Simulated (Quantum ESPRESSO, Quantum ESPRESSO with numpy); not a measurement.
# CaC2: deformation potentials from strained cells, part 2 of 2

Aim: how do the band edges of CaC2 move and split under small strains? The cell was relaxed beforehand at this level; its volume lies 4.2 % under that of the starting entry.

Quantum ESPRESSO 7.5; DFT PBEsol, scalar-relativistic, plane waves, PseudoDojo stringent norm-conserving pseudopotentials.

So far. Step 2 (Ground state): At this level the gap is 2.14 eV on the k-mesh of the self-consistent run, which can miss the band edges. Step 3 (Effective masses): The refined gap is 2.130 eV, 12 meV under the value on the ground-state mesh, which misses an extremum.

### Step 15. Strained cell: along y, -1 %

Contents of bands.in:

```
&CONTROL
  verbosity = 'high'
  calculation   = 'bands'
  prefix        = 'x'
  outdir        = './tmp'
  pseudo_dir    = './pseudo'
/
&SYSTEM
  nbnd = 15
  ibrav       = 0
  nat         = 3
  ntyp        = 2
  ecutwfc     = 82.0
  occupations = 'fixed'
/
&ELECTRONS
  diago_full_acc = .true.
  diago_thr_init = 1.0d-9
  conv_thr         = 1.0d-10
  mixing_beta      = 0.7
  electron_maxstep = 100
/
ATOMIC_SPECIES
 Ca     40.0780  Ca.upf
 C      12.0110  C.upf
CELL_PARAMETERS angstrom
    -1.865517651    2.398557263    2.630573866
     1.865517651   -2.398557263    2.630573866
     1.865517651    2.398557263   -2.630573866
ATOMIC_POSITIONS crystal
 Ca     0.000000000   0.000000000   0.000000000
 C      0.368951982   0.500000000   0.868951982
 C      0.631048018   0.500000000   0.131048018
K_POINTS crystal
 4
   0.000000000  0.000000000  0.000000000 1
   0.500000000  0.500000000  0.000000000 1
   0.000000000  0.000000000  0.500000000 1
  -0.265336933  0.265336933 -0.265336933 1
```

The run is started by

```bash
$ OMP_NUM_THREADS=1 mpirun -n 4 pw.x -nk 4 -in bands.in > bands.out
```

Run time: 2 s. Hardware: 4 MPI ranks of Arm Neoverse V1, shared host; peak memory 0.15 GiB.

From the highest filled level of the list; bands 1 to 9 are filled. Levels at the listed points:

```
     k1      k2       k3  band 7 (eV)  band 8 (eV)  band 9 (eV)  band 10 (eV)  band 11 (eV)  band 12 (eV)
      0       0        0       -2.312      -0.5946      -0.3683         2.112         3.422         5.606
    0.5     0.5        0       -1.526       -1.242       -0.815         2.354         3.754         7.177
      0       0      0.5       -1.526       -1.242       -0.815         2.354         3.754         7.177
-0.2653  0.2653  -0.2653       -1.773       -1.103            0         4.213         5.243         6.377
```

### Step 16. Ground state of the strained cell: along z, +1 %

A stretch along z gives the potentials and stresses for that axis.

The cell differs from the one that the last finished run ended in (a 4.019 → 4.051 Å, b 4.019 → 4.051 Å, c 4.019 → 4.051 Å, α 124.7 → 125.2°, γ 98.2 → 98.0°).

Contents of relax.in:

```
&CONTROL
  calculation   = 'relax'
  prefix        = 'x'
  outdir        = './tmp'
  pseudo_dir    = './pseudo'
  tprnfor       = .true.
  tstress       = .true.
  forc_conv_thr = 1.5d-04
  etot_conv_thr = 1.0d-06
  nstep         = 40
/
&SYSTEM
  ibrav       = 0
  nat         = 3
  ntyp        = 2
  ecutwfc     = 82.0
  occupations = 'fixed'
  nbnd        = 11
/
&ELECTRONS
  conv_thr         = 1.0d-10
  mixing_beta      = 0.7
  electron_maxstep = 100
/
&IONS
/
ATOMIC_SPECIES
 Ca     40.0780  Ca.upf
 C      12.0110  C.upf
CELL_PARAMETERS angstrom
    -1.865517651    2.422785114    2.656879605
     1.865517651   -2.422785114    2.656879605
     1.865517651    2.422785114   -2.656879605
ATOMIC_POSITIONS crystal
 Ca     0.000000000   0.000000000   0.000000000
 C      0.370160565   0.500000000   0.870160565
 C      0.629839435   0.500000000   0.129839435
K_POINTS automatic
 6 6 6 0 0 0
```

The run is started by

```bash
$ OMP_NUM_THREADS=1 mpirun -n 4 pw.x -nk 4 -in relax.in > relax.out
```

Elapsed: 29 s, on 4 MPI ranks; peak memory 0.15 GiB.

### Step 17. Strained cell: along z, +1 %

bands.in, as its differences from that of step 15:

```diff
@@ -26,9 +26,9 @@
 CELL_PARAMETERS angstrom
-    -1.865517651    2.398557263    2.630573866
-     1.865517651   -2.398557263    2.630573866
-     1.865517651    2.398557263   -2.630573866
+    -1.865517651    2.422785114    2.656879605
+     1.865517651   -2.422785114    2.656879605
+     1.865517651    2.422785114   -2.656879605
 ATOMIC_POSITIONS crystal
  Ca     0.000000000   0.000000000   0.000000000
- C      0.368951982   0.500000000   0.868951982
- C      0.631048018   0.500000000   0.131048018
+ C      0.370145073   0.500000000   0.870145073
+ C      0.629854927   0.500000000   0.129854927
 K_POINTS crystal
```

The run is started by

```bash
$ OMP_NUM_THREADS=1 mpirun -n 4 pw.x -nk 4 -in bands.in > bands.out
```

It took 2 s on 4 MPI ranks; peak memory 0.15 GiB; 7.9 s of CPU time.

From the highest filled level of the list; bands 1 to 9 are filled. Levels at the listed points:

```
     k1      k2       k3  band 7 (eV)  band 8 (eV)  band 9 (eV)  band 10 (eV)  band 11 (eV)  band 12 (eV)
      0       0        0       -2.311      -0.5703      -0.3073         2.178         3.517         5.571
    0.5     0.5        0       -1.488         -1.2      -0.7864          2.44         3.754         7.085
      0       0      0.5       -1.488         -1.2      -0.7864          2.44         3.754         7.085
-0.2653  0.2653  -0.2653       -1.726       -1.005            0         4.265         5.192         6.414
```

### Step 18. Ground state of the strained cell: along z, -1 %

The cell differs from the one that the last finished run ended in (a 4.051 → 4.016 Å, b 4.051 → 4.016 Å, c 4.051 → 4.016 Å, α 125.2 → 124.6°, β 106.5 → 105.8°, γ 98.0 → 99.2°).

relax.in, as its differences from that of step 16:

```diff
@@ -30,5 +30,5 @@
 CELL_PARAMETERS angstrom
-    -1.865517651    2.422785114    2.656879605
-     1.865517651   -2.422785114    2.656879605
-     1.865517651    2.422785114   -2.656879605
+    -1.865517651    2.422785114    2.604268127
+     1.865517651   -2.422785114    2.604268127
+     1.865517651    2.422785114   -2.604268127
 ATOMIC_POSITIONS crystal
```

The run is started by

```bash
$ OMP_NUM_THREADS=1 mpirun -n 4 pw.x -nk 4 -in relax.in > relax.out
```

Elapsed: 30 s, on 4 MPI ranks; peak memory 0.15 GiB; 2 min of CPU time.

### Step 19. Strained cell: along z, -1 %

bands.in, as its differences from that of step 17:

```diff
@@ -26,9 +26,9 @@
 CELL_PARAMETERS angstrom
-    -1.865517651    2.422785114    2.656879605
-     1.865517651   -2.422785114    2.656879605
-     1.865517651    2.422785114   -2.656879605
+    -1.865517651    2.422785114    2.604268127
+     1.865517651   -2.422785114    2.604268127
+     1.865517651    2.422785114   -2.604268127
 ATOMIC_POSITIONS crystal
  Ca     0.000000000   0.000000000   0.000000000
- C      0.370145073   0.500000000   0.870145073
- C      0.629854927   0.500000000   0.129854927
+ C      0.370177788   0.500000000   0.870177788
+ C      0.629822212   0.500000000   0.129822212
 K_POINTS crystal
```

The run is started by

```bash
$ OMP_NUM_THREADS=1 mpirun -n 4 pw.x -nk 4 -in bands.in > bands.out
```

Wall time 2 s (4 MPI ranks); peak memory 0.15 GiB.

From the highest filled level of the list; bands 1 to 9 are filled. Levels at the listed points:

```
     k1      k2       k3  band 7 (eV)  band 8 (eV)  band 9 (eV)  band 10 (eV)  band 11 (eV)  band 12 (eV)
      0       0        0       -2.295      -0.5613      -0.3268         2.082         3.463         5.705
    0.5     0.5        0       -1.486       -1.204      -0.8141         2.393         3.789         7.185
      0       0      0.5       -1.486       -1.204      -0.8141         2.393         3.789         7.185
-0.2653  0.2653  -0.2653       -1.726       -1.046            0         4.193         5.207         6.406
```

### Step 20. Deformation potentials

Levels of different cells share no zero. Differences between bands need none; single edges are taken against the potential at the nuclei and a deep semicore band.

This step: DFT PBEsol, scalar-relativistic, plane waves, PseudoDojo stringent norm-conserving pseudopotentials (Quantum ESPRESSO with numpy post-processing).

Numbers from this step:

```
modulus for uniform scaling (Voigt)     : 64.2 GPa
conduction volume potential             : 6.937 eV, from the deepest semicore band
valence volume potential                : 3.894 eV, from the deepest semicore band
longitudinal constants                  : 111, 149.3, 128.3 GPa, along x, y and z of the run's Cartesian frame, ions relaxed
effective acoustic potentials           : 7.26, 4.14 eV, electrons and holes, as the scattering model takes them: the volume part, with a shear part where a uniaxial potential or b and d were obtained; below cubic symmetry the r.m.s. over the strain directions that were run, each counted once
bulk modulus                            : 61.9 GPa
volume deformation potential of the gap : 3.043 eV, dE_gap/dlnV
pressure coefficient of the gap         : -52.9 meV/GPa
```

Central differences at +-0.01; hydro per unit volume strain; mean over a degenerate set; potential at the nuclei: smooth potential under a Gaussian of 0.2 Å, mean over atoms; neither reference gives absolute potentials. Deformation, by row:

```
strain        band       point  kx (Å⁻¹)  ky (Å⁻¹)  kz (Å⁻¹)  dE/d(strain), from the electrostatic potential at the nuclei (eV)  the same from the deepest semicore band (eV)  lowest branch less the mean (eV)  highest branch less the mean (eV)
 hydro  conduction           Γ         0         0         0                                                              4.434                                         6.937                                 -                                  -
 hydro  conduction           T    -0.842     0.648         0                                                              4.164                                         6.667                                 -                                  -
 hydro     valence  Γ-Y_0 0.57         0    -0.688         0                                                              1.391                                         3.894                                 -                                  -
    xx  conduction           Γ         0         0         0                                                              5.935                                         8.114                                 -                                  -
    xx  conduction           T    -0.842     0.648         0                                                              3.292                                         5.471                                 -                                  -
    xx     valence  Γ-Y_0 0.57         0    -0.688         0                                                              3.388                                         5.566                                 -                                  -
    yy  conduction           Γ         0         0         0                                                              1.409                                         3.947                                 -                                  -
    yy  conduction           T    -0.842     0.648         0                                                              5.624                                         8.162                                 -                                  -
    yy     valence  Γ-Y_0 0.57         0    -0.688         0                                                             -0.409                                         2.128                                 -                                  -
    zz  conduction           Γ         0         0         0                                                              5.961                                         8.748                                 -                                  -
    zz  conduction           T    -0.842     0.648         0                                                               3.58                                         6.367                                 -                                  -
    zz     valence  Γ-Y_0 0.57         0    -0.688         0                                                              1.201                                         3.989                                 -                                  -
```

One per cent more volume, by uniform scaling, moves the gap of 2.13 eV by +30 meV.

### Step 21. Outcome

```
modulus for uniform scaling (Voigt)     : 64.2 GPa
conduction volume potential             : 6.937 eV, from the deepest semicore band
valence volume potential                : 3.894 eV, from the deepest semicore band
longitudinal constants                  : 111, 149.3, 128.3 GPa, along x, y and z of the run's Cartesian frame, ions relaxed
effective acoustic potentials           : 7.26, 4.14 eV, electrons and holes, as the scattering model takes them: the volume part, with a shear part where a uniaxial potential or b and d were obtained; below cubic symmetry the r.m.s. over the strain directions that were run, each counted once
bulk modulus                            : 61.9 GPa
volume deformation potential of the gap : 3.043 eV, dE_gap/dlnV
pressure coefficient of the gap         : -52.9 meV/GPa
```

**Reading.** The gap changes by 3.04 eV per unit of uniform volume strain, and by -53 meV per GPa of hydrostatic pressure. Uniform shrinking of the cell narrows the gap. Differences between bands need no reference. Shifts of a single edge depend on the reference, and neither one used here is absolute. Principal masses come from a fit over all directions and scatter against single directions by up to about 15 % where the bands are not parabolic. Below cubic symmetry pressure strains the axes unequally, so the pressure coefficient is built from the potentials along the axes and differs from −a/B.

[Launcher and loader lines and one remark on files are left out of these logs.]

[Logs are printed without paths, hosts, clocks, repeated set-up lines and the standing remarks that a program may print on its own settings, such as how far it seeks lower states.]

[Hosts, paths, dates, database ids (printed as entryN), source tags and the programs' standing remarks are cut or masked in the printed files.]
